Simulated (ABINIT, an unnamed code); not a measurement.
## PbBrCl (P4/nmm): G0W0 with ABINIT, start to end

How does a plane-wave GW calculation on PbBrCl (P4/nmm) run from the first input to the gap?

Program: ABINIT 10.8.3. Level of theory: LDA and many-body steps on it, plane waves. Results are calculated unless marked as measured.

### Step 1. The structure

It takes space group P4/nmm (No. 129, tetragonal). Conventional cell: a = 4.703 Å, b = 4.703 Å, c = 7.902 Å, α = 90.00°, β = 90.00°, γ = 90.00°. Nearest to Pb lie 4 Cl at 2.99 Å and 5 Br at 3.18 to 3.48 Å. Nearest to Br lie 5 Pb at 3.18 to 3.48 Å. Cl has 4 Pb at 2.99 Å nearest. Farther neighbours and most contacts between anions are not listed.

The cell and positions are those that the Materials Project relaxed with its own functionals (PBE, PBE+U or r2SCAN), kept fixed. Spin-orbit coupling is left out unless a step names it.

### Step 2. Ground state

This step: ABINIT 10.8.3; DFT, LDA, plane waves, norm-conserving pseudopotentials.

The ground-state density comes first.

The input, run.abi:

```
acell 3*1.0 Angstrom
rprim 
  4.703055000000 0.000000000000 0.000000000000
  0.000000000000 4.703055000000 0.000000000000
  0.000000000000 0.000000000000 7.902407000000
ntypat 3
znucl 82 35 17
natom 6
typat 1 1 2 2 3 3
xred 
  0.500000000000 0.000000000000 0.766938000000
  0.000000000000 0.500000000000 0.233062000000
  0.000000000000 0.500000000000 0.635174000000
  0.500000000000 0.000000000000 0.364826000000
  0.000000000000 0.000000000000 0.000000000000
  0.500000000000 0.500000000000 0.000000000000
pp_dirpath "pseudos"
pseudos "Pb.upf, Br.upf, Cl.upf"
ecut 34
ngkpt 4 4 4
nshiftk 1
shiftk 0 0 0
kptopt 1
chksymbreak 0
nband 53
occopt 1
tolvrs 1e-10
nstep 60
prtwf 0
optforces 0
optstress 0
indata_prefix "in"
outdata_prefix "out"
tmpdata_prefix "tmp"
```

On the command line:

```console
$ OMP_NUM_THREADS=1 mpirun -n 4 abinit run.abi > log
```

Numbers of over 12 decimals in the logs are rounded to 6 here.

Output:

```text
.Version 10.8.3 of ABINIT. v10.8.2 released Aug 2026.

 Symmetries : space group P4/n m m (#129); Bravais tP (primitive tetrag.)
================================================================================
 Values of the parameters that define the memory need of the present run
     intxc =       0    ionmov =       0      iscf =       7    lmnmax =       6
     lnmax =       6     mgfft =      80  mpssoang =       3    mqgrid =    3920
     natom =       6  nloc_mem =       1    nspden =       1   nspinor =       1
    nsppol =       1      nsym =      16    n1xccc =    2501    ntypat =       3
    occopt =       1   xclevel =       1
-    mband =          53        mffmem =           1         mkmem =           5
       mpw =       11204          nfft =      184320          nkpt =          18
================================================================================
  Rough estimation (10% accuracy) of disk space for files :
================================================================================

--------------------------------------------------------------------------------
------------- Echo of variables that govern the present computation ------------
--------------------------------------------------------------------------------
 -outvars: echo values of preprocessed input variables --------
            acell      1.8897261259E+00  1.8897261259E+00  1.8897261259E+00 Bohr

      chksymbreak           0
             ecut      3.40000000E+01 Hartree
-          fftalg         312

              ixc       -1012
              kpt      0.00000000E+00  0.00000000E+00  0.00000000E+00
                       2.50000000E-01  0.00000000E+00  0.00000000E+00
                       5.00000000E-01  0.00000000E+00  0.00000000E+00
                       2.50000000E-01  2.50000000E-01  0.00000000E+00
                       5.00000000E-01  2.50000000E-01  0.00000000E+00
                       5.00000000E-01  5.00000000E-01  0.00000000E+00
                       0.00000000E+00  0.00000000E+00  2.50000000E-01
                       2.50000000E-01  0.00000000E+00  2.50000000E-01
                       5.00000000E-01  0.00000000E+00  2.50000000E-01
   [... 7 further rows ...]
                       5.00000000E-01  2.50000000E-01  5.00000000E-01
                       5.00000000E-01  5.00000000E-01  5.00000000E-01
         kptrlatt        4    0    0      0    4    0      0    0    4
          kptrlen      3.55499436E+01
P           mkmem           5
            natom           6
            nband          53
            ngfft          48      48      80
             nkpt          18
            nstep          60
             nsym          16
           ntypat           3
              occ      2.000000  2.000000  2.000000  2.000000  2.000000  2.000000
                       2.000000  2.000000  2.000000  2.000000  2.000000  2.000000
                       2.000000  2.000000  2.000000  2.000000  2.000000  2.000000
                       2.000000  2.000000  2.000000  2.000000  2.000000  2.000000
                       2.000000  2.000000  2.000000  2.000000  2.000000  2.000000
                       2.000000  2.000000  2.000000  2.000000  2.000000  2.000000
                       2.000000  2.000000  2.000000  2.000000  2.000000  2.000000
                       2.000000  2.000000  2.000000  2.000000  0.000000  0.000000
                       0.000000  0.000000  0.000000  0.000000  0.000000
        optforces           0
        optstress           0
            prtwf           0
            rprim      4.7030550000E+00  0.0000000000E+00  0.0000000000E+00
[...]
spgroup         129

           tolvrs      1.00000000E-10

             xred      5.0000000000E-01  0.0000000000E+00  7.6693800000E-01
[...]
znucl       82.00000   35.00000   17.00000

================================================================================

 chkinp: Checking input parameters for consistency.

================================================================================
== DATASET  1 ==================================================================
-   mpi_nproc: 4, omp_nthreads: 1 (-1 if OMP is not activated)

--- !DatasetInfo
iteration_state: {dtset: 1, }
dimensions: {natom: 6, nkpt: 18, mband: 53, nsppol: 1, nspinor: 1, nspden: 1, mpw: 11204, }
cutoff_energies: {ecut:  34.0, pawecutdg:  -1.0, }
electrons: {nelect:   9.20000000E+01, charge:   0.00000000E+00, occopt:   1.00000000E+00, tsmear:   1.00000000E-02, }

 Real(R)+Recip(G) space primitive vectors, cartesian coordinates (Bohr,Bohr^-1):
 R(1)=  8.8874859  0.0000000  0.0000000  G(1)=  0.1125178  0.0000000  0.0000000
 R(2)=  0.0000000  8.8874859  0.0000000  G(2)=  0.0000000  0.1125178  0.0000000
 R(3)=  0.0000000  0.0000000 14.9333850  G(3)=  0.0000000  0.0000000  0.0669641
 Unit cell volume ucvol=  1.1795493E+03 bohr^3
 Angles (23,13,12)=  9.00000000E+01  9.00000000E+01  9.00000000E+01 degrees

 getcut: wavevector=  0.0000  0.0000  0.0000  ngfft=  48  48  80
         ecut(hartree)=     34.000   => boxcut(ratio)=   2.04093

--- Pseudopotential description ------------------------------------------------
- Pb Generated using ONCVPSP code by D. R. Hamann
- 82.00000  22.00000  180309                  znucl, zion, pspdat
12 -1012 2 -1 1638                            pspcod,pspxc,lmax,lloc,mmax
[...]
12 -1012 2 -1 1084                            pspcod,pspxc,lmax,lloc,mmax
     nproj     2     2     2
  pspatm : epsatm=   31.36108882
         --- l  ekb(1:nproj) -->
[...]
pspatm: atomic psp has been read  and splines computed

- Cl Generated using ONCVPSP code by D. R. Hamann
- 17.00000   7.00000  180309                  znucl, zion, pspdat
12 -1012 2 -1 1016                            pspcod,pspxc,lmax,lloc,mmax
     nproj     2     2     2
  pspatm : epsatm=    8.88507506
         --- l  ekb(1:nproj) -->
[...]
pspatm: atomic psp has been read  and splines computed

   1.24302950E+04                                ecore*ucvol(ha*bohr**3)
--------------------------------------------------------------------------------

_setup2: Arith. and geom. avg. npw (full set) are   11174.703   11174.685

================================================================================

--- !BeginCycle
iteration_state: {dtset: 1, }
solver: {iscf: 7, nstep: 60, nline: 4, wfoptalg: 0, }
tolerances: {tolvrs: 1.00E-10, }

     iter   Etot(hartree)      deltaE(h)  residm     vres2
 ETOT  1  -731.04088829823    -7.310E+02 1.042E+00 4.514E+02
 ETOT  2  -732.31564010262    -1.275E+00 2.577E-02 3.410E+01
 ETOT  3  -732.32326349709    -7.623E-03 1.286E-03 7.309E+00
 ETOT  4  -732.32383449765    -5.710E-04 8.904E-04 2.127E-01
 ETOT  5  -732.32384631270    -1.182E-05 2.916E-04 1.344E-01
 ETOT  6  -732.32385177706    -5.464E-06 3.970E-04 7.233E-03
 ETOT  7  -732.32385197078    -1.937E-07 1.281E-04 1.563E-03
 ETOT  8  -732.32385201362    -4.284E-08 1.727E-04 1.347E-04
 ETOT  9  -732.32385201948    -5.859E-09 5.093E-05 7.738E-06
 ETOT 10  -732.32385202041    -9.314E-10 6.883E-05 2.536E-07
 ETOT 11  -732.32385202039     2.092E-11 1.933E-05 2.471E-09
 ETOT 12  -732.32385202042    -2.831E-11 2.646E-05 5.154E-10
 ETOT 13  -732.32385202038     3.172E-11 7.237E-06 3.131E-11

 At SCF step   13       vres2   =  3.13E-11 < tolvrs=  1.00E-10 =>converged.

--- !ResultsGS
iteration_state: {dtset: 1, }
comment   : Summary of ground state results
lattice_vectors:
- [  8.8874859,   0.0000000,   0.0000000, ]
- [  0.0000000,   8.8874859,   0.0000000, ]
- [  0.0000000,   0.0000000,  14.9333850, ]
lattice_lengths: [   8.88749,    8.88749,   14.93338, ]
lattice_angles: [ 90.000,  90.000,  90.000, ] # degrees, (23, 13, 12)
lattice_volume:   1.1795493E+03
convergence: {deltae:  3.172E-11, res2:  3.131E-11, residm:  7.237E-06, diffor:  0.000E+00, }
etotal    :  -7.32323852E+02
entropy   :   0.00000000E+00
fermie    :   9.48618493E-02
cartesian_stress_tensor: null
pressure_GPa: null
xred      :
- [  5.0000E-01,   0.0000E+00,   7.6694E-01, Pb]
- [  0.0000E+00,   5.0000E-01,   2.3306E-01, Pb]
- [  0.0000E+00,   5.0000E-01,   6.3517E-01, Br]
- [  5.0000E-01,   0.0000E+00,   3.6483E-01, Br]
- [  0.0000E+00,   0.0000E+00,   0.0000E+00, Cl]
- [  5.0000E-01,   5.0000E-01,   0.0000E+00, Cl]
cartesian_forces: null
force_length_stats: {min: null, max: null, mean: null, }

 Integrated electronic density in atomic spheres:
 ------------------------------------------------
 Atom  Sphere_radius  Integrated_density
[...]
================================================================================

 ----iterations are completed or convergence reached----

 Mean square residual over all n,k,spin=   95.533E-10; max=  72.375E-07
 reduced coordinates (array xred) for    6 atoms
[...]
0.000000000000      0.500000000000      0.233062000000
       0.000000000000      0.500000000000      0.635174000000
       0.500000000000      0.000000000000      0.364826000000
       0.000000000000      0.000000000000      0.000000000000
       0.500000000000      0.500000000000      0.000000000000
 rms dE/dt=  0.0000E+00; max dE/dt=  0.0000E+00; dE/dt below (all hartree)
    1       0.000000000000      0.000000000000      0.000000000000
    2       0.000000000000      0.000000000000      0.000000000000
    3       0.000000000000      0.000000000000      0.000000000000
    4       0.000000000000      0.000000000000      0.000000000000
    5       0.000000000000      0.000000000000      0.000000000000
    6       0.000000000000      0.000000000000      0.000000000000

 cartesian coordinates (angstrom) at end:
    1      2.351527     0.000000     6.060656
    2      0.000000     2.351527     1.841751
    3      0.000000     2.351527     5.019403
    4      2.351527     0.000000     2.883004
    5      0.000000     0.000000     0.000000
    6      2.351527     2.351527     0.000000
 length scales=  1.889726125908  1.889726125908  1.889726125908 bohr
              =  1.000000000000  1.000000000000  1.000000000000 angstroms
 prteigrs : about to open file out_EIG
 Fermi (or HOMO) energy (hartree) =   0.09486   Average Vxc (hartree)=  -0.36084
 Eigenvalues (hartree) for nkpt=  18  k points:
 kpt#   1, nband= 53, wtk=  0.01563, kpt=  0.0000  0.0000  0.0000 (reduced coord)
  -5.00351   -5.00349   -2.85548   -2.85548   -2.85548   -2.85548   -2.85450   -2.85450
  -2.07337   -2.07336   -2.07336   -2.07335   -2.07303   -2.07303   -2.07303   -2.07303
  -2.07293   -2.07292   -0.48157   -0.47978   -0.47878   -0.47869   -0.47856   -0.47856
  -0.47854   -0.47814   -0.47814   -0.47804   -0.42316   -0.38025   -0.37872   -0.36880
  -0.17105   -0.11977   -0.01848   -0.01848    0.03988    0.04226    0.04552    0.05556
   0.05556    0.06782    0.06782    0.07526    0.07526    0.07583    0.23558    0.23901
   0.23901    0.24392    0.29346    0.29346    0.32653
 prteigrs : prtvol=0 or 1, do not print more k-points.

--- !EnergyTerms
iteration_state     : {dtset: 1, }
comment             : Components of total free energy in Hartree
kinetic             :  2.87070944374613E+02
hartree             :  2.17312052339849E+02
xc                  : -1.29641757861515E+02
Ewald energy        : -3.78547573397681E+02
psp_core            :  1.05381730075737E+01
local_psp           : -6.62065793569466E+02
non_local_psp       : -7.69898969137566E+01
total_energy        : -7.32323852020384E+02
total_energy_eV     : -1.99275471944713E+04
band_energy         : -1.07936253257477E+02

== END DATASET(S) ==============================================================
================================================================================

 -outvars: echo values of variables after computation  --------
           etotal     -7.3232385202E+02
            nband          53
             nkpt          18
          spgroup         129
 [... the other variables as echoed above ...]

 Calculation completed.
```

The job ended after 4.1 min (4 MPI ranks of Intel Xeon Platinum 8259CL at 2.50GHz (Skylake/Cascade Lake), shared host; peak memory 0.61 GiB).

Numbers from this step:

| Property | Result |
| --- | --- |
| total energy | -19927.5472 eV |
| gap | 2.947 eV |
| k of the valence top | 0, 0, 0.5 |
| k of the conduction bottom | 0.25, 0.25, 0.5 |
| least direct gap | 3.085 eV |

The gap is indirect, with the least direct gap 0.14 eV higher.

(Part 1 of 3 ends here.)

[Paths, hosts, dates, memory and timing lines, banners, echoed tables and standing remarks are left out of the program output.]

[Logs are printed without paths, hosts, clocks, repeated set-up lines and the standing remarks that a program may print on its own settings, such as how far it seeks lower states.]

[Runs of the session that timed out or met a known fault of the program may be left out.]

[Hosts, paths, dates, database ids (printed as entryN), source tags and the programs' standing remarks are cut or masked in the printed files.]

[G0W0 gaps are taken among the corrected bands and points alone; a level outside them can change the order at an edge.]

[Where the unnamed code stands beside ABINIT at settings called matched, ABINIT's density can come from a denser mesh and the files from another edition; pairs whose starting gaps differed by over 0.03 eV were left out, so agreement reads better than it is.]
